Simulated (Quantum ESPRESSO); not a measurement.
Records of electronic-structure calculations.

```xyz
2
Lattice="-2.884 0.000 2.884 0.000 2.884 2.884 -2.884 2.884 0.000" Properties=species:S:1:pos:R:3 pbc="T T T" subject="LaS (Fm-3m): converging a phonon run" method="DFT LDA, scalar-relativistic, plane waves, GBRV ultrasoft pseudopotentials" program="Quantum ESPRESSO 7.5" settings_of_one_run="cutoff 40 Ry, 12×12×12 k-mesh, Marzari-Vanderbilt occupations, smearing width 0.02 Ry, response threshold 1.00e-18, q point (0, 0, 0)" notes="These are harmonic frequencies at zero temperature: anharmonic shifts and linewidths and thermal expansion are left out. Spin-orbit coupling is left out, which can matter for the heavy elements here. In a metal the frequencies hang on the k mesh and the smearing, most of all near Kohn anomalies. The runs are without spin polarisation, although the cell has an odd electron count or an open d or f shell, so a magnetic state was not tested." space_group_after_relaxation="Fm-3m" volume_per_atom="24.0 Å³" highest_optical_zone_centre_mode_no_lo_to_term="275.9 cm⁻¹" imaginary_optical_modes_at_the_zone_centre_no_q_mesh_in_this_session="none" shift_between_the_two_tightest_values_of_k_divisions="0.13 cm⁻¹"
La    0.000    0.000    0.000
S    -2.884    2.884    2.884
```

Wall times in the study that this comes from, which may hold more runs than are used here (LDA, LaS, 2 atoms), on shared hosts:

| program | run | k-mesh | cutoff | hardware | runs | wall time |
| --- | --- | --- | --- | --- | --- | --- |
| Quantum ESPRESSO's pw.x | SCF | 2×2×2 to 16×16×16 | 40 Ry | 4 MPI ranks of AMD EPYC 7B13 (Zen 3) | 8 | 5.8 to 26 s each |
| Quantum ESPRESSO's pw.x | cell relaxation | 12×12×12 | 48 Ry | 4 MPI ranks of AMD EPYC 7B13 (Zen 3) | 1 | 81 s |
| Quantum ESPRESSO's ph.x | phonons by linear response | 12×12×12 to 16×16×16 | 40 Ry | 4 MPI ranks of AMD EPYC 7B13 (Zen 3) | 3 | 81 s to 2.4 min each |
| Quantum ESPRESSO's dynmat.x | zone-centre modes, IR and Raman | 12×12×12 | 40 Ry | 1 thread of AMD EPYC 7B13 (Zen 3) | 1 | 0.62 s |
| Quantum ESPRESSO's ph.x | phonons by linear response (altered settings) | 2×2×2 to 8×8×8 | 40 Ry | 4 MPI ranks of AMD EPYC 7B13 (Zen 3) | 5 | 15 to 47 s each |

Each time is that of one step. Some steps read the files of earlier runs, which need not all be listed here.

[Host names and launcher messages were left out of these logs when they were recorded.]

[Logs are printed without paths, hosts, clocks, repeated set-up lines and the standing remarks that a program may print on its own settings, such as how far it seeks lower states.]

[Hosts, paths, dates, database ids (printed as entryN), source tags and the programs' standing remarks are cut or masked in the printed files.]
